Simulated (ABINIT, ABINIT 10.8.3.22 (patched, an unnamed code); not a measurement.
# KF (Carobbiite): bands and cutoff in G0W0 with ABINIT

What does each rung of G0W0 on KF (Carobbiite) cost, and what does it buy?

Main program and level: ABINIT 10.8.3.22 (patched build); LDA and many-body steps on it, plane waves.

### Step 1. The structure

Symmetry: Fm-3m, No. 225, cubic system. The conventional cell has a = 5.344 Å, b = 5.344 Å, c = 5.344 Å, α = 90.00°, β = 90.00°, γ = 90.00°. Nearest to K lie 6 F at 2.67 Å. Nearest to F lie 6 K at 2.67 Å. Farther neighbours and most contacts between anions are not listed.

The cell and positions come from the Crystallography Open Database and are kept as given unless a step says otherwise.

### Step 2. Empty states on the mesh, 4×4×4 mesh, 102 bands

This step: ABINIT 10.8.3.22 (patched build); DFT, LDA, plane waves, norm-conserving pseudopotentials.

The sums over transitions need many empty states on a uniform mesh; this step solves for them.

Contents of run.abi:

```
acell 3*1.0 Angstrom
rprim 
  -0.000000000000 2.671850000000 2.671850000000
  2.671850000000 -0.000000000000 2.671850000000
  2.671850000000 2.671850000000 0.000000000000
ntypat 2
znucl 19 9
natom 2
typat 1 2
xred 
  0.000000000000 0.000000000000 0.000000000000
  0.500000000000 0.500000000000 0.500000000000
pp_dirpath "pseudos"
pseudos "K.upf, F.upf"
ecut 36
ngkpt 4 4 4
nshiftk 1
shiftk 0 0 0
kptopt 1
chksymbreak 0
iscf -2
irdden 1
istwfk *1
nband 102
nbdbuf 8
tolwfr 1e-09
nstep 60
prtvol 0
indata_prefix "in"
outdata_prefix "out"
tmpdata_prefix "tmp"
```

Started as:

```
$ abinit run.abi > log
```

Numbers of over 12 decimals in the logs are rounded to 6 here.

The program printed:

```text
.Version 10.8.3.22 of ABINIT. v10.8.2 released Aug 2026.

 Symmetries : space group Fm -3 m (#225); Bravais cF (face-center cubic)
[... echo of the input left out ...]
== DATASET  1 ==================================================================
-   mpi_nproc: 1, omp_nthreads: -1 (-1 if OMP is not activated)

--- !DatasetInfo
iteration_state: {dtset: 1, }
dimensions: {natom: 2, nkpt: 8, mband: 102, nsppol: 1, nspinor: 1, nspden: 1, mpw: 2685, }
cutoff_energies: {ecut:  36.0, pawecutdg:  -1.0, }
[...]
3.36694    3.40322    3.40322    3.40322    3.46240    3.46240    3.51763    3.51763
   3.51763    3.53051    3.53051    3.53051    3.60214    3.60214    3.60215    3.60655
   3.60655    3.60672    3.61427    3.61427    3.61451    3.61670
 prteigrs : prtvol=0 or 1, do not print more k-points.

== END DATASET(S) ==============================================================
================================================================================

 -outvars: echo values of variables after computation  --------
            nband         102
             nkpt           8
          spgroup         225
 [... the other variables as echoed above ...]

 Calculation completed.
```

It took 53 s on 1 MPI rank of Arm Neoverse V1, shared host; peak memory 0.09 GiB.

This step gave:

```yaml
gap: 5.822 eV
k_of_the_valence_top: 0, 0, 0
k_of_the_conduction_bottom: 0, 0, 0
least_direct_gap: 5.822 eV
k_points_computed: 8
lowest_point_of_the_top_converged_band_above_the_valence_top: 93.5193 eV
```

On this mesh the gap is 5.822 eV.

The density comes from a self-consistent run that is not shown.

### Step 3. Screening, 4×4×4 mesh, 18 bands, screening to 62.6 eV

The RPA dielectric matrix is built and inverted for each q.

This step: RPA screening on LDA, plane waves, norm-conserving pseudopotentials.

run.abi: that of step 2 with these lines changed.

```diff
@@ -20,10 +20,11 @@
 chksymbreak 0
-iscf -2
-irdden 1
 istwfk *1
-nband 102
-nbdbuf 8
-tolwfr 1e-09
-nstep 60
-prtvol 0
+occopt 1
+irdwfk 1
+optdriver 3
+nband 18
+ecuteps 2.3
+inclvkb 2
+awtr 1
+symchi 1
 indata_prefix "in"
```

Started as:

```
$ abinit run.abi > log
```

The program printed:

```text
.Version 10.8.3.22 of ABINIT. v10.8.2 released Aug 2026.

 Symmetries : space group Fm -3 m (#225); Bravais cF (face-center cubic)
[... echo of the input left out ...]
== DATASET  1 ==================================================================
-   mpi_nproc: 1, omp_nthreads: -1 (-1 if OMP is not activated)

--- !DatasetInfo
iteration_state: {dtset: 1, }
dimensions: {natom: 2, nkpt: 8, mband: 18, nsppol: 1, nspinor: 1, nspden: 1, mpw: 2685, }
cutoff_energies: {ecut:  36.0, pawecutdg:  -1.0, }
electrons: {nelect:   1.60000000E+01, charge:   0.00000000E+00, occopt:   1.00000000E+00, tsmear:   1.00000000E-02, }

 SCREENING: Calculation of the susceptibility and dielectric matrices

 Based on a program developped by R.W. Godby, V. Olevano, G. Onida, and L. Reining.
 Incorporated in ABINIT by V. Olevano, G.-M. Rignanese, and M. Torrent.
.Using double precision arithmetic ; gwpc =  8

[... cell and pseudopotentials left out ...]
--------------------------------------------------------------------------------

 ==== K-mesh for the wavefunctions ====
 Number of points in the irreducible wedge :     8
[... list of points left out ...]
 Together with 48 symmetry operations and time-reversal symmetry
 yields    64 points in the full Brillouin Zone.

 ==== Q-mesh for the screening function ====
 Number of points in the irreducible wedge :     8
[... list of points left out ...]
 Together with 48 symmetry operations and time-reversal symmetry
 yields    64 points in the full Brillouin Zone.

 setmesh: FFT mesh size selected  =    24x   24x   24
          total number of points  =        13824

 vcoul_init : cutoff-mode = AUXILIARY_FUNCTION
 q-points for optical limit:   1
     1)      0.000010    0.000020    0.000030

- screening: taking advantage of time-reversal symmetry
- Maximum band index for partially occupied states nbvw = 8
- Remaining bands to be divided among processors   nbcw = 10
- Number of bands treated by each node ~10

 Number of electrons calculated from density =   16.0000; Expected =   16.0000
 average of density, n =  0.062152
 r_s =    1.5661
 omega_plasma =   24.0483 [eV]

 calculating chi0 at frequencies [eV] :
  1    0.000000E+00    0.000000E+00
  2    0.000000E+00    2.404829E+01

--------------------------------------------------------------------------------
  q-point number  1        q = ( 0.000000, 0.000000, 0.000000) [r.l.u.]
--------------------------------------------------------------------------------
[... chi0 elements left out ...]
 For q-point:  0.000010 0.000020 0.000030
  dielectric constant =   1.8832
  dielectric constant without local fields =   2.0542

  Average fulfillment of the sum rule on Im[epsilon] for q-point    1 :     19.33  [%]
[... wings left out ...]
  q-point number  2        q = ( 0.250000, 0.000000, 0.000000) [r.l.u.]
--------------------------------------------------------------------------------
[... chi0 elements left out ...]
  Average fulfillment of the sum rule on Im[epsilon] for q-point    2 :     39.50  [%]

 [... 6 further q-points ...]
```

Elapsed: 4.7 s, on 1 MPI rank; peak memory 0.14 GiB.

Numbers from this step:

```yaml
eps_infinity_with_local_fields_on_this_mesh_along_the_program_s_q_direction: 1.883
the_same_without_local_fields: 2.054
plasma_frequency: 24.05 eV
plane_waves_in_the_screening_matrix: 51
```

Local fields lower ε∞ by 8 %. On a Γ-centred mesh this coarse the value itself is usually too large, while a short band sum pulls it down.

### Step 4. 18 bands, 62.6 eV

The self-energy is evaluated for the states that the input lists, and the levels follow from it, in one-shot runs by the linearised quasiparticle equation.

This step: G0W0 on LDA, plane waves, norm-conserving pseudopotentials.

run.abi: that of step 3 with these lines changed.

```diff
@@ -23,8 +23,15 @@
 irdwfk 1
-optdriver 3
+optdriver 4
 nband 18
+gwcalctyp 0
+ecutsigx 36
+symsigma 1
+nkptgw 1
+kptgw 
+  0.0000000000 0.0000000000 0.0000000000
+bdgw 
+  6 12
 ecuteps 2.3
-inclvkb 2
-awtr 1
-symchi 1
+irdscr 1
+ppmodel 1
 indata_prefix "in"
```

Started as:

```
$ abinit run.abi > log
```

The program printed:

```text
.Version 10.8.3.22 of ABINIT. v10.8.2 released Aug 2026.

 Symmetries : space group Fm -3 m (#225); Bravais cF (face-center cubic)
[... echo of the input left out ...]
== DATASET  1 ==================================================================
-   mpi_nproc: 1, omp_nthreads: -1 (-1 if OMP is not activated)

--- !DatasetInfo
iteration_state: {dtset: 1, }
dimensions: {natom: 2, nkpt: 8, mband: 18, nsppol: 1, nspinor: 1, nspden: 1, mpw: 2685, }
cutoff_energies: {ecut:  36.0, pawecutdg:  -1.0, }
electrons: {nelect:   1.60000000E+01, charge:   0.00000000E+00, occopt:   1.00000000E+00, tsmear:   1.00000000E-02, }

 SIGMA: Calculation of the GW corrections

 Based on a program developped by R.W. Godby, V. Olevano, G. Onida, and L. Reining.
 Incorporated in ABINIT by V. Olevano, G.-M. Rignanese, and M. Torrent.
.Using double precision arithmetic ; gwpc =  8

[... cell and pseudopotentials left out ...]
--------------------------------------------------------------------------------

 ==== K-mesh for the wavefunctions ====
 Number of points in the irreducible wedge :     8
[... list of points left out ...]
 Together with 48 symmetry operations and time-reversal symmetry
 yields    64 points in the full Brillouin Zone.

 ==== Q-mesh for screening function ====
 Number of points in the irreducible wedge :     8
[... list of points left out ...]
 Together with 48 symmetry operations and time-reversal symmetry
 yields    64 points in the full Brillouin Zone.

 vcoul_init : cutoff-mode = AUXILIARY_FUNCTION
 q-points for optical limit:   1
     1)      0.000010    0.000020    0.000030
 setmesh: FFT mesh size selected  =    40x   40x   40
          total number of points  =        64000

 Number of electrons calculated from density =   16.0000; Expected =   16.0000
 average of density, n =  0.062152
 r_s =    1.5661
 omega_plasma =   24.0483 [eV]

 === KS Band Gaps ===
  >>>> For spin  1
   Minimum direct gap =   5.8215 [eV], located at k-point      :   0.0000  0.0000  0.0000
   Fundamental gap    =   5.8215 [eV], Top of valence bands at :   0.0000  0.0000  0.0000
                                       Bottom of conduction at :   0.0000  0.0000  0.0000
 SIGMA fundamental parameters:
 PLASMON POLE MODEL  1
 number of plane-waves for SigmaX                 2685
 number of plane-waves for SigmaC and W             51
 number of plane-waves for wavefunctions          2685
 number of bands                                    18
 number of independent spin polarizations            1
 number of spinorial components                      1
 number of k-points in IBZ                           8
 number of q-points in IBZ                           8
 number of symmetry operations                      48
 number of k-points in BZ                           64
 number of q-points in BZ                           64
 number of frequencies for dSigma/dE                 9
 frequency step for dSigma/dE [eV]                0.25
 number of omega for Sigma on real axis              0
 max omega for Sigma on real axis  [eV]           0.00
 zcut for avoiding poles [eV]                     0.10

 EPSILON^-1 parameters (SCR file):
 dimension of the eps^-1 matrix on file             51
 dimension of the eps^-1 matrix used                51
 number of plane-waves for wavefunctions          2685
 number of bands                                    18
 number of q-points in IBZ                           8
 number of frequencies                               2
 number of real frequencies                          1
 number of imag frequencies                          1

 matrix elements of self-energy operator (all in [eV])

 Perturbative Calculation

--- !SelfEnergy_ee
iteration_state: {dtset: 1, }
kpoint     : [   0.000,    0.000,    0.000, ]
spin       : 1
KS_gap     :    5.821
QP_gap     :   10.473
Delta_QP_KS:    4.652
data: !SigmaeeData |
     Band     E0 <VxcDFT>   SigX SigC(E0)      Z dSigC/dE  Sig(E)    E-E0       E
        6  -0.305 -21.597 -29.368   4.816   0.806  -0.241 -23.978  -2.381  -2.687
        7  -0.305 -21.597 -29.368   4.816   0.806  -0.241 -23.978  -2.381  -2.687
        8  -0.305 -21.597 -29.368   4.816   0.806  -0.241 -23.978  -2.381  -2.687
        9   5.516  -8.806  -4.130  -2.163   0.904  -0.107  -6.536   2.271   7.787
       10  10.239 -11.047  -4.836  -1.931   0.900  -0.111  -7.195   3.852  14.091
       11  10.239 -11.047  -4.836  -1.931   0.900  -0.111  -7.195   3.852  14.091
       12  10.239 -11.047  -4.836  -1.931   0.900  -0.111  -7.195   3.852  14.091

== END DATASET(S) ==============================================================
================================================================================

 -outvars: echo values of variables after computation  --------
           etotal      0.0000000000E+00
            nband          18
             nkpt           8
          spgroup         225
 [... the other variables as echoed above ...]

 Calculation completed.
```

Elapsed: 2.7 s, on 1 MPI rank; peak memory 0.17 GiB.

Numbers from this step:

| Quantity | Value |
| --- | --- |
| G0W0 gap on the points computed | 10.47 eV |
| starting gap on the mesh | 5.822 eV |
| k of the valence top | 0, 0, 0 |
| k of the conduction bottom | 0, 0, 0 |
| Z at the valence top | 0.806 |
| Z at the conduction bottom | 0.904 |
| least direct G0W0 gap on the computed points | 10.47 eV |

The gap on the mesh goes from 5.82 eV to 10.47 eV, a correction of +4.65 eV.

### Step 5. Screening, 4×4×4 mesh, 43 bands, screening to 114.3 eV

This step: RPA screening on LDA, plane waves, norm-conserving pseudopotentials.

run.abi: that of step 4 with these lines changed.

```diff
@@ -23,15 +23,8 @@
 irdwfk 1
-optdriver 4
-nband 18
-gwcalctyp 0
-ecutsigx 36
-symsigma 1
-nkptgw 1
-kptgw 
-  0.0000000000 0.0000000000 0.0000000000
-bdgw 
-  6 12
-ecuteps 2.3
-irdscr 1
-ppmodel 1
+optdriver 3
+nband 43
+ecuteps 4.2
+inclvkb 2
+awtr 1
+symchi 1
 indata_prefix "in"
```

Started as:

```
$ abinit run.abi > log
```

The program printed:

```text
.Version 10.8.3.22 of ABINIT. v10.8.2 released Aug 2026.

 Symmetries : space group Fm -3 m (#225); Bravais cF (face-center cubic)
[... echo of the input left out ...]
== DATASET  1 ==================================================================
-   mpi_nproc: 1, omp_nthreads: -1 (-1 if OMP is not activated)

--- !DatasetInfo
iteration_state: {dtset: 1, }
dimensions: {natom: 2, nkpt: 8, mband: 43, nsppol: 1, nspinor: 1, nspden: 1, mpw: 2685, }
cutoff_energies: {ecut:  36.0, pawecutdg:  -1.0, }
electrons: {nelect:   1.60000000E+01, charge:   0.00000000E+00, occopt:   1.00000000E+00, tsmear:   1.00000000E-02, }

 SCREENING: Calculation of the susceptibility and dielectric matrices

 Based on a program developped by R.W. Godby, V. Olevano, G. Onida, and L. Reining.
 Incorporated in ABINIT by V. Olevano, G.-M. Rignanese, and M. Torrent.
.Using double precision arithmetic ; gwpc =  8

[... cell and pseudopotentials left out ...]
--------------------------------------------------------------------------------

 ==== K-mesh for the wavefunctions ====
 Number of points in the irreducible wedge :     8
[... list of points left out ...]
 Together with 48 symmetry operations and time-reversal symmetry
 yields    64 points in the full Brillouin Zone.

 ==== Q-mesh for the screening function ====
 Number of points in the irreducible wedge :     8
[... list of points left out ...]
 Together with 48 symmetry operations and time-reversal symmetry
 yields    64 points in the full Brillouin Zone.

 setmesh: FFT mesh size selected  =    25x   25x   25
          total number of points  =        15625

 vcoul_init : cutoff-mode = AUXILIARY_FUNCTION
 q-points for optical limit:   1
     1)      0.000010    0.000020    0.000030

- screening: taking advantage of time-reversal symmetry
- Maximum band index for partially occupied states nbvw = 8
- Remaining bands to be divided among processors   nbcw = 35
- Number of bands treated by each node ~35

 Number of electrons calculated from density =   16.0000; Expected =   16.0000
 average of density, n =  0.062152
 r_s =    1.5661
 omega_plasma =   24.0483 [eV]

 calculating chi0 at frequencies [eV] :
  1    0.000000E+00    0.000000E+00
  2    0.000000E+00    2.404829E+01

--------------------------------------------------------------------------------
  q-point number  1        q = ( 0.000000, 0.000000, 0.000000) [r.l.u.]
--------------------------------------------------------------------------------
[... chi0 elements left out ...]
 For q-point:  0.000010 0.000020 0.000030
  dielectric constant =   1.9501
  dielectric constant without local fields =   2.1521

  Average fulfillment of the sum rule on Im[epsilon] for q-point    1 :     42.91  [%]
[... wings left out ...]
  q-point number  2        q = ( 0.250000, 0.000000, 0.000000) [r.l.u.]
--------------------------------------------------------------------------------
[... chi0 elements left out ...]
  Average fulfillment of the sum rule on Im[epsilon] for q-point    2 :     58.73  [%]

 [... 6 further q-points ...]
```

It took 14 s on 1 MPI rank; peak memory 0.16 GiB.

This step gave:

- ε∞ with local fields, on this mesh, along the program's q direction: 1.950
- the same without local fields: 2.152
- plasma frequency: 24.05 eV
- plane waves in the screening matrix: 113

[end of part 1 of 2]

[Paths, hosts, dates, memory and timing lines, banners, echoed tables and standing remarks are left out of the program output.]

[Logs are printed without paths, hosts, clocks, repeated set-up lines and the standing remarks that a program may print on its own settings, such as how far it seeks lower states.]

[Runs of the session that timed out or met a known fault of the program may be left out.]

[Hosts, paths, dates, database ids (printed as entryN), source tags and the programs' standing remarks are cut or masked in the printed files.]

[G0W0 gaps are taken among the corrected bands and points alone; a level outside them can change the order at an edge.]

[Where the unnamed code stands beside ABINIT at settings called matched, ABINIT's density can come from a denser mesh and the files from another edition; pairs whose starting gaps differed by over 0.03 eV were left out, so agreement reads better than it is.]
